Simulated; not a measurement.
# GeRh: parallel and opposed starts

Does GeRh prefer parallel or opposed moments?

Method: PBEsol; plane-wave spin-polarised DFT, collinear, default PAW files, self-consistent single point.

## Step 1: Set-up

Symmetry: P2_13, No. 198, cubic system. Conventional cell: a = 4.908 Å, b = 4.908 Å, c = 4.908 Å, α = 90.00°, β = 90.00°, γ = 90.00°. Ge has 4 Rh at 2.42 to 2.47 Å nearest. Rh has 4 Ge at 2.42 to 2.47 Å nearest. Farther neighbours are not listed.

## Step 2: Start 1: ferro ++++

The density is converged from the given moments; the state reached depends on that start.

All moments start parallel, the simplest order.

Input file input.yaml:

```yaml
crystal:
  lattice:
    - [4.90838903, 0.0, 0.0]
    - [0.0, 4.90838903, 0.0]
    - [0.0, 0.0, 4.90838903]
  atoms:
    - { symbol: Ge, position: [0.16628187, 0.33371813, 0.66628187] }
    - { symbol: Ge, position: [0.33371813, 0.66628187, 0.16628187] }
    - { symbol: Ge, position: [0.66628187, 0.16628187, 0.33371813] }
    - { symbol: Ge, position: [0.83371813, 0.83371813, 0.83371813] }
    - { symbol: Rh, position: [0.88220944, 0.61779056, 0.38220944], spin: 1.0 }
    - { symbol: Rh, position: [0.61779056, 0.38220944, 0.88220944], spin: 1.0 }
    - { symbol: Rh, position: [0.38220944, 0.88220944, 0.61779056], spin: 1.0 }
    - { symbol: Rh, position: [0.11779056, 0.11779056, 0.11779056], spin: 1.0 }
magnetization:
  spin_polarized: true
kpoints:
  mp_grid: { grid: [10, 10, 10] }
hamiltonian:
  xc: pbesol
scf:
  occupations: { method: fermi_dirac, width: 0.05 }
  lower_state_search: "off"
checkpoint:
  write: ground.run
  compress: false
  write_wavefunctions: false
  write_every: 100000
```

Run with:

```
> dft run input.yaml --threads 8 --pin off --max-ram 15360MiB --backend cpu --events-out ev --progress --plain --runs-dir out
```

Numbers of over 12 decimals in the logs are rounded to 6 here.

The program printed:

```text
Engine: dft, aarch64-unknown-linux-gnu
Pseudopotentials: kind: paw
Pseudopotential: Ge, paw, valence charge 14, recommended cutoff 420 eV (normal), Ge.paw
Pseudopotential: Rh, paw, valence charge 17, recommended cutoff 420 eV (normal), Rh.paw
Functional definition: PBEsol
  exchange = pbesol_x
  correlation = pbesol_c
Crystal: 8 atoms, lattice volume = 118.254 Å³
Basis set: ecut = 420 eV, 2325 PW (Γ)
Bands: 77, of which v1, the nominal top of the filled ones, is band 62 counted from 1 (61 counted from 0)
Symmetry: 12 space group operations
Space group: P213 (ITA 198), of the structure as read, at distance tolerance 4.9e-5 Å
Magnetic group: BNS 198.9 (UNI 1511), of the structure as read, at distance tolerance 4.9e-5 Å
k-points: 76 of 1000 (time reversal used)
Non-local potential: Ge, projectors of the file, l = 0: 2, l = 1: 2, l = 2: 3, l = 3: 1
Non-local potential: Rh, projectors of the file, l = 0: 3, l = 1: 2, l = 2: 2, l = 3: 1
PAW form: soft (Blöchl's): semilocal exchange-correlation on the pseudo side does not see the compensation charge
PAW frozen core: Ge, regenerated for the run's functional, and the local potential with it (the file was generated under x = pbe(κ = 0.804, μ = 0.219515), c = pbe(β = 0.066725))
PAW frozen core: Rh, regenerated for the run's functional, and the local potential with it (the file was generated under x = pbe(κ = 0.804, μ = 0.219515), c = pbe(β = 0.066725))
PAW one-centre angular grid: Ge, 590 points (default); XC on 64 Gauss nodes
PAW one-centre angular grid: Rh, 590 points (default); XC on 64 Gauss nodes
Initial density: superposition of atomic densities (chi_scale 0.1, normalization cell)
Starting moments: Σ|m| = 4 μB on 4 of 8 sites
Initial wavefunctions: pseudopotential atomic-orbital guess
Functional: x = pbesol(κ = 0.804, μ = 0.123457), c = pbesol(β = 0.046)
SCF iter   1: F=—  HF=-42374.474961 eV  |F-HF|=—  |Δ(HF+E_count)|=         —  Δρ=7.25e-2 (↑7.25e-2 ↓2.82e-2)  dr2=6.49e0  dr2_m=1.72e0  M=0.467 μB ∫|m|=1.016 μB  β_m=0.30  ethr=3.10e-3  ⟨swp⟩=5.9  Hψ=38705  notcnv=0  defer=14
preconditioner: auto → Kerker (q_TF=auto, 2.750 Å⁻¹)  [metal: Δε(μ)=0.009 eV  Ē_g=17.401 eV  σ=0.050 eV  W_gap=0.04  n_scr=32 (ndim 8)  ℏωp=32.8 eV  f_vac=0.000  D(μ)=3.70/eV (n_scr^D=26)]
spin=Collinear: Kerker preconditioning applied to the charge; magnetization (m = ρ↑ − ρ↓) channel mixes plain (no charge-response kernel on spin).
SCF iter   2: F=—  HF=-42373.629098 eV  |F-HF|=—  |Δ(HF+E_count)|=   8.46e-1  Δρ=4.65e-2 (↑4.65e-2 ↓2.54e-2)  dr2=1.93e0  dr2_m=1.00e0  M=0.306 μB ∫|m|=0.777 μB  β_m=0.30  ethr=3.10e-3  ⟨swp⟩=2.0  Hψ=14819  notcnv=0  defer=879
SCF iter   3: F=—  HF=-42373.315654 eV  |F-HF|=—  |Δ(HF+E_count)|=   3.13e-1  Δρ=2.67e-2 (↑2.28e-2 ↓2.67e-2)  dr2=4.29e-1  dr2_m=5.69e-1  M=0.224 μB ∫|m|=0.603 μB  β_m=0.30  ethr=1.56e-3  ⟨swp⟩=2.0  Hψ=15159  notcnv=0  defer=879
SCF iter   4: F=—  HF=-42373.286531 eV  |F-HF|=—  |Δ(HF+E_count)|=   2.91e-2  Δρ=1.83e-2 (↑1.83e-2 ↓1.63e-2)  dr2=1.56e-2  dr2_m=3.22e-1  M=0.168 μB ∫|m|=0.479 μB  β_m=0.30  ethr=3.46e-4  ⟨swp⟩=2.0  Hψ=18545  notcnv=0  defer=926
SCF iter   5: F=—  HF=-42373.323686 eV  |F-HF|=—  |Δ(HF+E_count)|=   3.72e-2  Δρ=1.33e-2 (↑1.33e-2 ↓1.30e-2)  dr2=5.41e-3  dr2_m=1.85e-1  M=0.125 μB ∫|m|=0.378 μB  β_m=0.30  ethr=1.25e-5  ⟨swp⟩=2.9  Hψ=19493  notcnv=0  defer=926
SCF iter   6: F=—  HF=-42373.347758 eV  |F-HF|=—  |Δ(HF+E_count)|=   2.41e-2  Δρ=1.01e-2 (↑1.01e-2 ↓9.71e-3)  dr2=4.37e-4  dr2_m=1.06e-1  M=0.095 μB ∫|m|=0.298 μB  β_m=0.30  ethr=4.36e-6  ⟨swp⟩=2.0  Hψ=20213  notcnv=0  defer=926
SCF iter   7: F=—  HF=-42373.360548 eV  |F-HF|=—  |Δ(HF+E_count)|=   1.28e-2  Δρ=7.53e-3 (↑7.49e-3 ↓7.53e-3)  dr2=1.17e-4  dr2_m=6.10e-2  M=0.072 μB ∫|m|=0.236 μB  β_m=0.30  ethr=3.52e-7  ⟨swp⟩=2.0  Hψ=20246  notcnv=0  defer=926
Mixer restart at iter 7: flushing history
spin-set hold released at iteration 7 (site moments contracting): the magnetisation degrees of freedom join the quasi-Newton model from the next iteration; the mixer history was flushed
SCF iter   8: F=—  HF=-42373.368474 eV  |F-HF|=—  |Δ(HF+E_count)|=   7.93e-3  Δρ=5.73e-3 (↑5.71e-3 ↓5.73e-3)  dr2=8.09e-5  dr2_m=3.54e-2  M=0.055 μB ∫|m|=0.186 μB  β_m=0.65  ethr=9.44e-8  ⟨swp⟩=2.0  Hψ=20285  notcnv=0  defer=926
SCF iter   9: F=—  HF=-42373.379885 eV  |F-HF|=—  |Δ(HF+E_count)|=   1.14e-2  Δρ=2.52e-4 (↑2.30e-4 ↓2.52e-4)  dr2=1.03e-5  dr2_m=6.02e-5  M=0.001 μB ∫|m|=0.017 μB  β_m=0.75  ethr=6.52e-8  ⟨swp⟩=3.0  Hψ=23607  notcnv=0  defer=926
SCF iter  10: F=—  HF=-42373.379958 eV  |F-HF|=—  |Δ(HF+E_count)|=   7.33e-5  Δρ=1.05e-4 (↑1.05e-4 ↓8.31e-5)  dr2=3.62e-6  dr2_m=8.56e-6  M=0.001 μB ∫|m|=0.006 μB  β_m=0.83  ethr=8.31e-9  ⟨swp⟩=2.1  Hψ=19968  notcnv=0  defer=926
SCF iter  11: F=—  HF=-42373.379969 eV  |F-HF|=—  |Δ(HF+E_count)|=   1.06e-5  Δρ=3.87e-5 (↑2.72e-5 ↓3.87e-5)  dr2=1.95e-6  dr2_m=7.70e-7  M=0.000 μB ∫|m|=0.002 μB  β_m=0.75  ethr=2.92e-9  ⟨swp⟩=2.0  Hψ=19943  notcnv=0  defer=926
iter 12 did not close the SCF: its close was put off for a magnetic moment that had not settled (scf_convergence_deferred on its scf_iter line)
SCF iter  12: F=-42373.379969 eV  HF=-42373.379969 eV  |F-HF|=6.14e-9  |Δ(HF+E_count)|=   4.46e-7  Δρ=4.26e-6 (↑4.26e-6 ↓4.00e-6)  dr2=4.95e-8  dr2_m=6.39e-9  M=0.000 μB ∫|m|=0.000 μB  β_m=0.84  ethr=8.06e-11  ⟨swp⟩=2.0  Hψ=35236  notcnv=0
iter 13 did not close the SCF: its close was put off for a magnetic moment that had not settled (scf_convergence_deferred on its scf_iter line)
SCF iter  13: F=-42373.379969 eV  HF=-42373.379969 eV  |F-HF|=7.63e-9  |Δ(HF+E_count)|=   8.37e-9  Δρ=1.98e-6 (↑1.93e-6 ↓1.98e-6)  dr2=1.59e-8  dr2_m=3.28e-10  M=0.000 μB ∫|m|=0.000 μB  β_m=0.92  ethr=3.99e-11  ⟨swp⟩=1.0  Hψ=31954  notcnv=0
SCF iter  14: F=-42373.379969 eV  HF=-42373.379969 eV  |F-HF|=3.14e-9  |Δ(HF+E_count)|=   1.77e-9  Δρ=9.56e-7 (↑9.47e-7 ↓9.56e-7)  dr2=3.34e-9  dr2_m=5.90e-12  M=-0.000 μB ∫|m|=0.000 μB  ethr=1.28e-11  ⟨swp⟩=1.0  Hψ=30100  notcnv=0
WARN: the starting moments were not kept: the SCF closed with an absolute magnetisation of 2.5e-6 μB, where they sum to 4 μB in size (4 sites). That is at most 0.1 of that sum. Measured as dr2_m measures the in/out step, that magnetisation stands 3.5e-13 eV from none, at or under the dr2_threshold of 1.0e-7 eV: it is no larger than a step whose dr2_m would equal this threshold. The system may hold no moment; this SCF [...]
SCF 1 converged in 14 iterations: F = -42373.379969 eV  dr2 = 3.34e-9
  greatest PAW one-centre occupation: 1.000 electrons in one spin orbital (limit 2), on the Rh atom at site 6 (counted from 0), in its partial waves of l = 0
SCF converged after 14 iterations
Magnetization: -0.0000 μB (62.0000 up, 62.0000 down)
Absolute magnetization: 0.0000 μB (∫|ρ↑−ρ↓|, with the PAW one-centre terms)
Spin contamination: 0.0000 ħ² per cell (⟨S²⟩ above its minimum at these occupations)
Per-site moments (μB) at R_I (Å): [(-7.00827596741781e-8, 0.996214), (-7.008275974540266e-8, 0.996214), (-7.008275969524903e-8, 0.996214), (-7.008275978222932e-8, 0.996214), (1.1448928462110186e-8, 0.996214), (1.1448928411886326e-8, 0.996214), (1.1448928309843915e-8, 0.996214), (1.1448928326217515e-8, 0.996214)]
Free energy (F): -42373.379969 eV
Harris-Foulkes:  -42373.379969 eV  (|F-HF|=3.14e-9)
Internal energy: -42373.366722 eV  (E = F + TS)
E sigma→0 (E₀):  -42373.373345 eV
Entropy (-TS):   -0.013247 eV (-1.656 meV/atom)
Fermi energy:    17.627400 eV
--- Per-component energies (eV) ---
  E_band       = -758.031241
  E_kinetic    = 2756.309876
  E_local      = -14835.763120  (includes V_loc(G=0)·N_el)
  E_nonlocal   = 3114.986133
  E_hartree    = 5967.588169
  E_xc         = -1187.486345
  E_vxc        = -1377.787258  (∫ρ·V_xc dr)
  E_paw        = -22019.361566  (= ΣΔE_a)
  E_vpaw       = -2350.962535  (= ΣTr[D̂ρ^β])
  E_aug_tail   = 0.004354  (compensation charges beyond the density's cutoff)
  E_ewald      = -16174.420766
  E_core_change = 4.776544  (= ΣΔE_core)
  E_smearing   = -0.013247  (= −TS)
  E_closure    = -0.000000  (closes the sum)
  Σ components = -42373.379969   (vs F -42373.379969, Δ=0.00e0)
```

Elapsed: 27 s, on 8 threads of Arm Neoverse V2, shared host; peak memory 1.3 GiB; 3.4 min of CPU time.

The site moment vanishes on all atoms.

The run ends non-magnetic by the rule used here (no moment over 0.15 μB; the largest is 0.000).

## Step 3: Run 2 (antiferro q=(0,1/2,1/2) +−+−−++−)

Wavevectors q are in fractions of the reciprocal vectors of the first cell as typed.

Opposed moments come next; the k mesh has the same density, so that energies compare.

This order needs a doubled cell of 16 atoms.

Input file input.yaml:

```yaml
crystal:
  lattice:
    - [4.90838903, 0.0, 0.0]
    - [0.0, 9.81677806, 0.0]
    - [0.0, 4.90838903, 4.90838903]
  atoms:
    - { symbol: Ge, position: [0.16628187, 0.83371813, 0.66628187] }
    - { symbol: Ge, position: [0.16628187, 0.33371813, 0.66628187] }
    - { symbol: Ge, position: [0.33371813, 0.25, 0.16628187] }
    - { symbol: Ge, position: [0.33371813, 0.75, 0.16628187] }
    - { symbol: Ge, position: [0.66628187, 0.91628187, 0.33371813] }
    - { symbol: Ge, position: [0.66628187, 0.41628187, 0.33371813] }
    - { symbol: Ge, position: [0.83371813, 0.0, 0.83371813] }
    - { symbol: Ge, position: [0.83371813, 0.5, 0.83371813] }
    - { symbol: Rh, position: [0.88220944, 0.11779056, 0.38220944], spin: 1.0 }
    - { symbol: Rh, position: [0.88220944, 0.61779056, 0.38220944], spin: -1.0 }
    - { symbol: Rh, position: [0.61779056, 0.75, 0.88220944], spin: 1.0 }
    - { symbol: Rh, position: [0.61779056, 0.25, 0.88220944], spin: -1.0 }
    - { symbol: Rh, position: [0.38220944, 0.13220944, 0.61779056], spin: -1.0 }
    - { symbol: Rh, position: [0.38220944, 0.63220944, 0.61779056], spin: 1.0 }
    - { symbol: Rh, position: [0.11779056, 0.0, 0.11779056], spin: 1.0 }
    - { symbol: Rh, position: [0.11779056, 0.5, 0.11779056], spin: -1.0 }
magnetization:
  spin_polarized: true
kpoints:
  mp_grid: { grid: [10, 5, 10] }
hamiltonian:
  xc: pbesol
scf:
  occupations: { method: fermi_dirac, width: 0.05 }
  lower_state_search: "off"
checkpoint:
  write: ground.run
  compress: false
  write_wavefunctions: false
  write_every: 100000
```

The program printed:

```text
[...]
Crystal: 16 atoms, lattice volume = 236.509 Å³
Basis set: ecut = 420 eV, 4621 PW (Γ)
Bands: 154, of which v1, the nominal top of the filled ones, is band 124 counted from 1 (123 counted from 0)
Symmetry: 2 space group operations
[...]
k-points: 156 of 500 (time reversal used)
[...]
Starting moments: Σ|m| = 8 μB on 8 of 16 sites
Starting magnetic order: antiferromagnet; a translation exchanges its spin sublattices: spin-degenerate at every k-point
[...]
SCF iter   1: F=—  HF=-84749.097248 eV  |F-HF|=—  |Δ(HF+E_count)|=         —  Δρ=5.27e-2 (↑5.27e-2 ↓5.27e-2)  dr2=1.31e1  dr2_m=2.86e0  M=0.000 μB ∫|m|=2.366 μB  β_m=0.30  ethr=3.10e-3  ⟨swp⟩=4.5  Hψ=73293  notcnv=0  defer=1647
[...]
SCF iter  15: F=-84746.759928 eV  HF=-84746.759928 eV  |F-HF|=2.18e-9  |Δ(HF+E_count)|=   1.63e-9  Δρ=6.45e-7 (↑6.45e-7 ↓6.45e-7)  dr2=2.97e-9  dr2_m=3.34e-11  M=0.000 μB ∫|m|=0.000 μB  ethr=7.31e-12  ⟨swp⟩=1.0  Hψ=53639  notcnv=0
[...]
SCF 1 converged in 15 iterations: F = -84746.759928 eV  dr2 = 2.97e-9
[...]
SCF converged after 15 iterations
Magnetization: 0.0000 μB (124.0000 up, 124.0000 down)
Absolute magnetization: 0.0000 μB (∫|ρ↑−ρ↓|, with the PAW one-centre terms)
[...]
Per-site moments (μB) at R_I (Å): [(-8.889631008124329e-8, 0.996214), (8.889631008124337e-8, 0.996214), (-5.626284666159782e-8, 0.996214), (5.626284666159778e-8, 0.996214), (-8.889630998434632e-8, 0.996214), (8.889630998434619e-8, 0.996214), (5.6262846506822855e-8, 0.996214), (-5.626284650682289e-8, 0.996214), (-1.9088569916476802e-8, 0.996214), (1.9088569916476958e-8, 0.996214), (3.7985275482719515e-10, 0.996214), (-3.79852754827158e-10, 0.996214), (1.9088570104321218e-8, 0.996214), (-1.9088570104321562e-8, 0.996214), (3.798527741684604e-10, 0.996214), (-3.798527741684216e-10, 0.996214)]
Free energy (F): -84746.759928 eV
[...]
Internal energy: -84746.733434 eV  (E = F + TS)
E sigma→0 (E₀):  -84746.746681 eV
Entropy (-TS):   -0.026494 eV (-1.656 meV/atom)
Fermi energy:    17.627395 eV
[...]
```

Wall time 2 min (8 threads); peak memory 6 GiB; 16 min of CPU time.

The site moment vanishes on all atoms.

The run ends non-magnetic by the rule used here (no moment over 0.15 μB; the largest is 0.000).

## Step 4: What came out

```
lowest state found        : non-magnetic
starts that kept a moment : 0 of 2
```

In words: None of the 2 starts keeps a moment, so these runs find no magnetism at this level; orders in larger cells may still exist. The runs' energies spread over under 0.001 meV an atom.

**Limits.** Only free energies at a smearing of 0.05 eV are compared; with states at the Fermi level the differences shift at zero width. Only 1 distinct end states were reached, which is no proof of the ground state: further patterns and wavevectors are not in the ranking. The cell is a computed entry of a database, at its computed volume; whether it is the phase that this substance takes at low temperature was not checked, so the results belong to this structure alone. The program's own search for lower states was off in the run that this rests on.

[Logs and program files are shortened in this print: banners, set-up blocks, solver, clock and traceback lines can be left out without a mark of their own.]

[Logs are printed without paths, hosts, clocks, repeated set-up lines and the standing remarks that a program may print on its own settings, such as how far it seeks lower states.]

[Hosts, paths, dates, database ids (printed as entryN), source tags and the programs' standing remarks are cut or masked in the printed files.]

[Where a cell is said to come from a database of computed structures, the database is the Materials Project.]
